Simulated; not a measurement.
## Sb (R-3m, 2 atoms in the cell): phonons up a ladder of methods

Wanted: the same phonon run on Sb (R-3m, 2 atoms in the cell) at several levels of theory.

Method: DFT PBEsol, scalar-relativistic, plane waves, PAW, in the first sound run; inputs show where later runs differ.

**Measured values to reproduce.**

“Effect of pressure on the Raman modes of antimony” (2006, arxiv:cond-mat/0608676) quotes from earlier work for Sb, A7 (Sb-I) (quoted from earlier work, 4 K): lattice constant a (a, hexagonal cell) 4.3007 Å.

“Two-dimensional antimonene single crystals grown by van der Waals epitaxy” (2016, pmc:5116078) reports for Sb, rhombohedral beta-phase (grey arsenic type), by Raman spectroscopy, 532 nm excitation, Lorentz fit (bulk-thickness antimony): Raman mode (Eg, in-plane) 110.7 cm⁻¹; Raman mode (A1g, out-of-plane) 149.2 cm⁻¹.

Report form: the programs' logs are mostly left out.

## Step 1: The structure

It takes space group R-3m (No. 166, trigonal). Conventional cell: a = 4.308 Å, b = 4.308 Å, c = 11.274 Å, α = 90.00°, β = 90.00°, γ = 120.00°. Sb has 3 Sb at 2.91 Å nearest.

## Step 2: Bringing the structure to rest

The cell and atoms are relaxed, since residual forces and stress would shift the frequencies.

File input.yaml:

```yaml
crystal:
  lattice:
    - [2.1542, 1.2437279499, 3.758]
    - [-2.1542, 1.2437279499, 3.758]
    - [0.0, -2.4874558998, 3.758]
  atoms:
    - { symbol: Sb, position: [0.23349, 0.23349, 0.23349] }
    - { symbol: Sb, position: [0.76651, 0.76651, 0.76651] }
kpoints:
  mp_grid: { grid: [12, 12, 12] }
hamiltonian:
  xc: pbesol
scf:
  occupations: { method: gaussian, width: 0.1 }
output:
  forces: true
  stress: true
  eigenvalues: true
relax:
  adjacent_minimum: "off"
  f_tol: 0.005
  max_steps: 80
  cell: { stress_tol: 0.05 }
```

On the command line:

```sh
$ dft run input.yaml --threads 4 --pin off --max-ram 16384MiB --backend cpu --events-out ev --progress --plain --runs-dir out
```

It took 12 s on 4 threads of Arm Neoverse V2, shared host; peak memory 0.5 GiB.

The steps of the relaxation:

| step | energy less that of the first step (eV) | largest force component (eV/Å) | pressure (GPa) | volume (Å³) |
| --- | --- | --- | --- | --- |
| 1 | 0.0000 | 0.1385 | 0.04 | 60.41 |
| 2 | -0.0032 | 0.0595 | -0.38 | 60.14 |
| 3 | -0.0047 | 0.0122 | -0.06 | 59.74 |
| 4 | -0.0048 | 0.0008 | 0.00 | 59.64 |
| 5* | -0.0047 | 0.0008 | 0.00 | 59.64 |

Relaxation steps marked * repeat the geometry before them on a plane-wave basis chosen anew for their cell, so energy and pressure can jump there.

Forces are held to the 12 operations that the run works with; a distortion that breaks them can't arise in this run.

```csv
"conventional cell, symmetrised",before,after,change
a (Å),4.308,4.322,+0.3 %
b (Å),4.308,4.322,+0.3 %
c (Å),11.274,11.060,-1.9 %
volume (Å³/atom),30.21,29.82,-1.3 %
```

The atoms that moved most (Å, as changes of fractional coordinates times the final cell):

```csv
atom,dx,dy,dz,length
Sb1,0.000,0.000,0.024,0.024
Sb2,0.000,0.000,-0.024,0.024
```

The relaxed structure:

```xyz
2
Lattice="2.1610 1.2477 3.6868 -2.1610 1.2477 3.6868 0.0000 -2.4953 3.6868" Properties=species:S:1:pos:R:3 pbc="T T T"
Sb    0.0000    0.0000    2.6068
Sb    0.0000    0.0000    8.4537
```

This step gave:

```yaml
pressure: 0.002099 GPa
volume_per_atom: 29.82 Å³
gap_on_the_k_mesh: 0 eV
```

In this step the volume went from 30.21 to 29.82 Å³/atom.

## Step 3: Tight relaxation

Phonons need a cell at rest on their own settings, so the relaxation is repeated with tight tolerances on forces and stress, using the mesh and the filling of the phonon run that follows.

input.yaml, the sections that differ from step 2:

```yaml
crystal:
  lattice:
    - [2.1610267054, 1.2476693501, 3.6868246378]
    - [-2.1610267054, 1.2476693501, 3.6868246378]
    - [0.0, -2.4953387002, 3.6868246378]
  atoms:
    - { symbol: Sb, position: [0.2356859574, 0.2356859574, 0.2356859574] }
    - { symbol: Sb, position: [0.7643140426, 0.7643140426, 0.7643140426] }
scf:
  occupations: { method: methfessel_paxton, width: 0.2 }
relax:
  adjacent_minimum: "off"
  f_tol: 0.001
  max_steps: 60
  cell: { stress_tol: 0.01 }
# kpoints, hamiltonian, output: as in step 2
```

Elapsed: 8.8 s, on 4 threads; peak memory 0.49 GiB; 34 s of CPU time.

Little changed from the start: no atom moved by 0.005 Å and no cell edge by 0.1 %.

This step gave:

| Quantity | Value |
| --- | --- |
| pressure | -0.001393 GPa |
| volume per atom | 29.84 Å³ |

The largest force component left is 0.37 meV/Å and the pressure is -0.001 GPa, within the tolerances set. The cell now holds 29.84 Å³/atom.

## Step 4: Phonons at this level, cutoff 420 eV, spin none

Phonons at the base level, against which the other rungs are read.

input.yaml, the sections that differ from step 3:

```yaml
crystal:
  lattice:
    - [2.161389621, 1.2478788795, 3.6874947121]
    - [-2.161389621, 1.2478788795, 3.6874947121]
    - [0.0, -2.495757759, 3.6874947121]
  atoms:
    - { symbol: Sb, position: [0.2356125003, 0.2356125003, 0.2356125003] }
    - { symbol: Sb, position: [0.7643874997, 0.7643874997, 0.7643874997] }
output:
  eigenvalues: true
phonons:
  method: dfpt
# kpoints, hamiltonian, scf: as in step 3
# relax: removed
```

The job ended after 30 s (4 threads; peak memory 1.8 GiB; 1.9 min of CPU time).

Numbers from this step:

```yaml
sum_rule_residual_before_enforcement: 4.42e-5 eV/Å²
point_group: -3m
highest_optical_mode_at_the_zone_centre_no_lo_to_term: 142.0 cm⁻¹
lowest_optical_zone_centre_mode: 92.91 cm⁻¹
```

Patterns of degenerate modes are one choice out of their space. Modes at Γ:

```
mode  frequency (cm⁻¹)  symmetry
   1               0.0  acoustic
   2               0.0  acoustic
   3               0.0  acoustic
   4              92.9        Eg
   5              92.9        Eg
   6             142.0       A1g
```

Displacements in mode 5 (92.9 cm⁻¹), the largest set to 1:
```
Sb1  0.00  1.00  0.00
Sb2  0.00 -1.00  0.00
```

Displacements in mode 6 (142.0 cm⁻¹), the largest set to 1:
```
Sb1  0.00  0.00  1.00
Sb2  0.00  0.00 -1.00
```

Acoustic zeros apart, the lowest mode solved is real, 92.9 cm⁻¹.

## Step 5: Relaxation at the next level, cutoff 420 eV, spin none

LDA is the simplest rung. It overbinds, so a smaller cell is to be expected. The cell is relaxed at this level first, starting from the base cell; the level goes from PBEsol, PAW to LDA, PAW.

This step: DFT LDA, scalar-relativistic, plane waves, PAW.

input.yaml: that of step 4 with these lines changed.

```diff
@@ -11,3 +11,3 @@
 hamiltonian:
-  xc: pbesol
+  xc: lda
 scf:
@@ -15,4 +15,9 @@
 output:
+  forces: true
+  stress: true
   eigenvalues: true
-phonons:
-  method: dfpt
+relax:
+  adjacent_minimum: "off"
+  f_tol: 0.001
+  max_steps: 60
+  cell: { stress_tol: 0.01 }
```

Run time: 15 s. Hardware: 4 threads; peak memory 0.48 GiB; 56 s of CPU time.

Step by step:

```csv
step,energy less that of the first step (eV),largest force component (eV/Å),pressure (GPa),volume (Å³)
1,0.0000,0.0801,-1.23,59.67
2,-0.0014,0.1419,1.10,57.62
3,-0.0050,0.0092,-0.05,58.51
4,-0.0051,0.0093,-0.02,58.45
5,-0.0051,0.0010,0.00,58.37
6,-0.0051,0.0000,0.00,58.37
7*,-0.0048,0.0000,0.00,58.37
```

Relaxation steps marked * repeat the geometry before them on a plane-wave basis chosen anew for their cell, so energy and pressure can jump there.

Forces are held to the 12 operations that the run works with; a distortion that breaks them can't arise in this run.

| conventional cell, symmetrised | before | after | change |
| --- | --- | --- | --- |
| a (Å) | 4.323 | 4.295 | -0.6 % |
| b (Å) | 4.323 | 4.295 | -0.6 % |
| c (Å) | 11.062 | 10.962 | -0.9 % |
| volume (Å³/atom) | 29.84 | 29.19 | -2.2 % |

The relaxed structure:

```xyz
2
Lattice="2.1475 1.2399 3.6539 -2.1475 1.2399 3.6539 0.0000 -2.4797 3.6539" Properties=species:S:1:pos:R:3 pbc="T T T"
Sb    0.0000    0.0000    2.5851
Sb    0.0000    0.0000    8.3766
```

Numbers from this step:

```
pressure        : 0.001765 GPa
volume per atom : 29.19 Å³
```

The volume is 29.19 Å³/atom, -2.2 % against the base level.

## Step 6: Phonons at this level, cutoff 420 eV, spin none (run 2)

Phonons at this level's own cell.

input.yaml, the sections that differ from step 5:

```yaml
crystal:
  lattice:
    - [2.1474924212, 1.2398553275, 3.6539221379]
    - [-2.1474924212, 1.2398553275, 3.6539221379]
    - [0.0, -2.4797106549, 3.6539221379]
  atoms:
    - { symbol: Sb, position: [0.2358324802, 0.2358324802, 0.2358324802] }
    - { symbol: Sb, position: [0.7641675198, 0.7641675198, 0.7641675198] }
output:
  eigenvalues: true
phonons:
  method: dfpt
# kpoints, hamiltonian, scf: as in step 5
# relax: removed
```

The job ended after 29 s (4 threads; peak memory 1.7 GiB; 1.8 min of CPU time).

The highest optical mode at the zone centre (no LO-TO term) is 142.5 cm⁻¹, +0.5 cm⁻¹ against the base run, at a volume -2.2 % from the base. Acoustic zeros apart, the lowest mode solved is real, 91.2 cm⁻¹.

## Step 7: Relaxation at the next level, cutoff 420 eV, spin none (run 2)

PBE is the common GGA; it tends to give cells a little large. The cell is relaxed at this level first, starting from the base cell; the level goes from PBEsol, PAW to PBE, PAW.

This step: DFT PBE, scalar-relativistic, plane waves, PAW.

File input.yaml:

```yaml
crystal:
  lattice:
    - [2.161389621, 1.2478788795, 3.6874947121]
    - [-2.161389621, 1.2478788795, 3.6874947121]
    - [0.0, -2.495757759, 3.6874947121]
  atoms:
    - { symbol: Sb, position: [0.2356125003, 0.2356125003, 0.2356125003] }
    - { symbol: Sb, position: [0.7643874997, 0.7643874997, 0.7643874997] }
kpoints:
  mp_grid: { grid: [12, 12, 12] }
hamiltonian:
  xc: pbe
scf:
  occupations: { method: methfessel_paxton, width: 0.2 }
output:
  forces: true
  stress: true
  eigenvalues: true
relax:
  adjacent_minimum: "off"
  f_tol: 0.001
  max_steps: 60
  cell: { stress_tol: 0.01 }
```

Run time: 19 s. Hardware: 4 threads; peak memory 0.51 GiB; 72 s of CPU time.

Step by step:

```csv
step,energy less that of the first step (eV),largest force component (eV/Å),pressure (GPa),volume (Å³)
1,0.0000,0.0429,2.72,59.67
2,-0.0165,0.2175,-1.41,64.69
3,-0.0277,0.0700,-0.15,63.30
4,-0.0293,0.0237,0.14,63.23
5,-0.0298,0.0037,0.00,63.69
6,-0.0298,0.0029,0.00,63.75
7,-0.0298,0.0002,0.00,63.76
8*,-0.0306,0.0002,-0.01,63.76
```

Relaxation steps marked * repeat the geometry before them on a plane-wave basis chosen anew for their cell, so energy and pressure can jump there.

The run keeps the 12 symmetry operations that it works with, so distortions that break them were not tested.

```csv
"conventional cell, symmetrised",before,after,change
a (Å),4.323,4.376,+1.2 %
b (Å),4.323,4.376,+1.2 %
c (Å),11.062,11.534,+4.3 %
volume (Å³/atom),29.84,31.88,+6.8 %
```

The atoms that moved most (Å, as changes of fractional coordinates times the final cell):

```
atom     dx     dy      dz  length
 Sb1  0.000  0.000  -0.034   0.034
 Sb2  0.000  0.000   0.034   0.034
```

Final coordinates:

```xyz
2
Lattice="2.1879 1.2632 3.8448 -2.1879 1.2632 3.8448 0.0000 -2.5264 3.8448" Properties=species:S:1:pos:R:3 pbc="T T T"
Sb    0.0000    0.0000    2.6839
Sb    0.0000    0.0000    8.8506
```

The volume is 31.88 Å³/atom, +6.8 % against the base level.

The cell grew by 6.8 % in volume. From the first step to the last the energy fell by 0.031 eV, across changes of basis, and the largest move was 0.034 Å (Sb1 and 1 other atom alike).

## Step 8: Phonons at this level, cutoff 420 eV, spin none (run 3)

input.yaml, the sections that differ from step 7:

```yaml
crystal:
  lattice:
    - [2.1879251341, 1.2631991651, 3.8448310283]
    - [-2.1879251341, 1.2631991651, 3.8448310283]
    - [0.0, -2.5263983303, 3.8448310283]
  atoms:
    - { symbol: Sb, position: [0.2326847683, 0.2326847683, 0.2326847683] }
    - { symbol: Sb, position: [0.7673152317, 0.7673152317, 0.7673152317] }
output:
  eigenvalues: true
phonons:
  method: dfpt
# kpoints, hamiltonian, scf: as in step 7
# relax: removed
```

Wall time 36 s (4 threads); peak memory 1.9 GiB.

Patterns of degenerate modes are one choice out of their space. Modes at Γ:

| mode | frequency (cm⁻¹) | symmetry |
| --- | --- | --- |
| 1 | 0.0 | acoustic |
| 2 | 0.0 | acoustic |
| 3 | 0.0 | acoustic |
| 4 | 108.4 | Eg |
| 5 | 108.4 | Eg |
| 6 | 149.7 | A1g |

The highest optical mode at the zone centre (no LO-TO term) is 149.7 cm⁻¹, +7.7 cm⁻¹ against the base run, at a volume +6.8 % from the base. Acoustic zeros apart, the lowest mode solved is real, 108 cm⁻¹.

## Step 9: Relaxation at the next level, cutoff 420 eV, spin none (run 3)

PBE is the common GGA; it tends to give cells a little large. A dispersion correction is added, which pulls weakly bound parts together and so changes the cell and the soft modes. The cell is relaxed at this level first, starting from the base cell; the level goes from PBEsol, PAW to PBE+D3(BJ), PAW. More than one thing changes, so a shift can't be laid on one alone.

This step: DFT PBE+D3(BJ), scalar-relativistic, plane waves, PAW.

File input.yaml:

```yaml
crystal:
  lattice:
    - [2.161389621, 1.2478788795, 3.6874947121]
    - [-2.161389621, 1.2478788795, 3.6874947121]
    - [0.0, -2.495757759, 3.6874947121]
  atoms:
    - { symbol: Sb, position: [0.2356125003, 0.2356125003, 0.2356125003] }
    - { symbol: Sb, position: [0.7643874997, 0.7643874997, 0.7643874997] }
kpoints:
  mp_grid: { grid: [12, 12, 12] }
hamiltonian:
  xc: pbe
  dispersion: d3bj
scf:
  occupations: { method: methfessel_paxton, width: 0.2 }
output:
  forces: true
  stress: true
  eigenvalues: true
relax:
  adjacent_minimum: "off"
  f_tol: 0.001
  max_steps: 60
  cell: { stress_tol: 0.01 }
```

The job ended after 13 s (4 threads; peak memory 0.49 GiB; 49 s of CPU time).

The steps of the relaxation:

```csv
step,energy less that of the first step (eV),largest force component (eV/Å),pressure (GPa),volume (Å³)
1,0.0000,0.0411,0.06,59.67
2,-0.0001,0.0266,-0.13,59.70
3,-0.0002,0.0001,-0.02,59.63
4,-0.0002,0.0018,-0.01,59.60
5,-0.0002,0.0000,0.00,59.58
6*,-0.0002,0.0000,0.00,59.58
```

Relaxation steps marked * repeat the geometry before them on a plane-wave basis chosen anew for their cell, so energy and pressure can jump there.

Forces are held to the 12 operations that the run works with; a distortion that breaks them can't arise in this run.

```csv
"conventional cell, symmetrised",before,after,change
a (Å),4.323,4.324,+0.0 %
b (Å),4.323,4.324,+0.0 %
c (Å),11.062,11.040,-0.2 %
volume (Å³/atom),29.84,29.79,-0.2 %
```

The relaxed structure:

```cif
data_structure
_symmetry_space_group_name_H-M 'P 1'
_symmetry_Int_Tables_number 1
_cell_length_a 4.4469
_cell_length_b 4.4469
_cell_length_c 4.4469
_cell_angle_alpha 58.175
_cell_angle_beta 58.175
_cell_angle_gamma 58.175
_cell_volume 59.58
loop_
_atom_site_label
_atom_site_type_symbol
_atom_site_fract_x
_atom_site_fract_y
_atom_site_fract_z
_atom_site_occupancy
Sb1 Sb 0.23612 0.23612 0.23612 1
Sb2 Sb 0.76388 0.76388 0.76388 1
```

The volume is 29.79 Å³/atom, -0.2 % against the base level.

## Step 10: Phonons at this level, cutoff 420 eV, spin none (run 4)

input.yaml, the sections that differ from step 9:

```yaml
crystal:
  lattice:
    - [2.1618435197, 1.2481409381, 3.6801380143]
    - [-2.1618435197, 1.2481409381, 3.6801380143]
    - [0.0, -2.4962818761, 3.6801380143]
  atoms:
    - { symbol: Sb, position: [0.236118394, 0.236118394, 0.236118394] }
    - { symbol: Sb, position: [0.763881606, 0.763881606, 0.763881606] }
output:
  eigenvalues: true
phonons:
  method: dfpt
# kpoints, hamiltonian, scf: as in step 9
# relax: removed
```

Wall time 30 s (4 threads); peak memory 1.8 GiB; 1.9 min of CPU time.

Patterns of degenerate modes are one choice out of their space. Modes at Γ:

```csv
mode,frequency (cm⁻¹),symmetry
1,0.0,acoustic
2,0.0,acoustic
3,0.0,acoustic
4,91.5,Eg
5,91.5,Eg
6,142.4,A1g
```

Displacements in mode 5 (91.5 cm⁻¹), the largest set to 1:
```
Sb1  0.00 -1.00  0.00
Sb2  0.00  1.00  0.00
```

Displacements in mode 6 (142.4 cm⁻¹), the largest set to 1:
```
Sb1  0.00  0.00 -1.00
Sb2  0.00  0.00  1.00
```

The highest optical mode at the zone centre (no LO-TO term) is 142.4 cm⁻¹, +0.4 cm⁻¹ against the base run, at a volume -0.2 % from the base. Acoustic zeros apart, the lowest mode solved is real, 91.5 cm⁻¹.

## Step 11: Relaxation at the next level, cutoff 500 eV, spin none

The meta-GGA r2SCAN uses the kinetic energy density and often gives cells nearer experiment than a GGA. The cell is relaxed at this level first, starting from the base cell; the level goes from PBEsol, PAW to r2SCAN, PAW, with a cutoff of 500 eV.

This step: DFT r2SCAN, scalar-relativistic, plane waves, PAW.

File input.yaml:

```yaml
crystal:
  lattice:
    - [2.161389621, 1.2478788795, 3.6874947121]
    - [-2.161389621, 1.2478788795, 3.6874947121]
    - [0.0, -2.495757759, 3.6874947121]
  atoms:
    - { symbol: Sb, position: [0.2356125003, 0.2356125003, 0.2356125003] }
    - { symbol: Sb, position: [0.7643874997, 0.7643874997, 0.7643874997] }
kpoints:
  mp_grid: { grid: [12, 12, 12] }
hamiltonian:
  xc: r2scan
scf:
  occupations: { method: methfessel_paxton, width: 0.2 }
output:
  forces: true
  stress: true
  eigenvalues: true
relax:
  adjacent_minimum: "off"
  f_tol: 0.001
  max_steps: 60
  cell: { stress_tol: 0.01 }
```

Wall time 50 s (4 threads); peak memory 0.75 GiB; 3.3 min of CPU time.

The steps of the relaxation:

```
step  energy less that of the first step (eV)  largest force component (eV/Å)  pressure (GPa)  volume (Å³)
   1                                   0.0000                          0.1125            1.64        59.67
   2                                  -0.0154                          0.0762           -0.65        62.95
   3                                  -0.0209                          0.0377           -0.14        62.70
   4                                  -0.0227                          0.0315            0.11        62.90
   5                                  -0.0229                          0.0207            0.08        63.09
   6                                  -0.0229                          0.0026           -0.01        63.17
   7                                  -0.0229                          0.0000            0.00        63.16
  8*                                  -0.0232                          0.0001            0.00        63.16
```

Relaxation steps marked * repeat the geometry before them on a plane-wave basis chosen anew for their cell, so energy and pressure can jump there.

Forces are held to the 12 operations that the run works with; a distortion that breaks them can't arise in this run.

| conventional cell, symmetrised | before | after | change |
| --- | --- | --- | --- |
| a (Å) | 4.323 | 4.342 | +0.4 % |
| b (Å) | 4.323 | 4.342 | +0.4 % |
| c (Å) | 11.062 | 11.607 | +4.9 % |
| volume (Å³/atom) | 29.84 | 31.58 | +5.8 % |

The atoms that moved most (Å, as changes of fractional coordinates times the final cell):

| atom | dx | dy | dz | length |
| --- | --- | --- | --- | --- |
| Sb1 | 0.000 | 0.000 | -0.049 | 0.049 |
| Sb2 | 0.000 | 0.000 | 0.049 | 0.049 |

The relaxed structure:

```xyz
2
Lattice="2.1708 1.2533 3.8690 -2.1708 1.2533 3.8690 0.0000 -2.5066 3.8690" Properties=species:S:1:pos:R:3 pbc="T T T"
Sb    0.0000    0.0000    2.6855
Sb    0.0000    0.0000    8.9216
```

The volume is 31.58 Å³/atom, +5.8 % against the base level.

## Step 12: Phonons at this level, cutoff 500 eV, spin none

input.yaml, the sections that differ from step 11:

```yaml
crystal:
  lattice:
    - [2.1708162914, 1.2533213702, 3.8690392893]
    - [-2.1708162914, 1.2533213702, 3.8690392893]
    - [0.0, -2.5066427404, 3.8690392893]
  atoms:
    - { symbol: Sb, position: [0.2313694744, 0.2313694744, 0.2313694744] }
    - { symbol: Sb, position: [0.7686305256, 0.7686305256, 0.7686305256] }
output:
  eigenvalues: true
phonons:
  method: dfpt
# kpoints, hamiltonian, scf: as in step 11
# relax: removed
```

The job ended after 2.8 min (4 threads; peak memory 3.3 GiB; 11 min of CPU time).

The highest optical mode at the zone centre (no LO-TO term) is 160.8 cm⁻¹, +18.8 cm⁻¹ against the base run, at a volume +5.8 % from the base. Acoustic zeros apart, the lowest mode solved is real, 116 cm⁻¹.

(Continued in part 2 of 2.)

[Logs are printed without paths, hosts, clocks, repeated set-up lines and the standing remarks that a program may print on its own settings, such as how far it seeks lower states.]

[Hosts, paths, dates, database ids (printed as entryN), source tags and the programs' standing remarks are cut or masked in the printed files.]
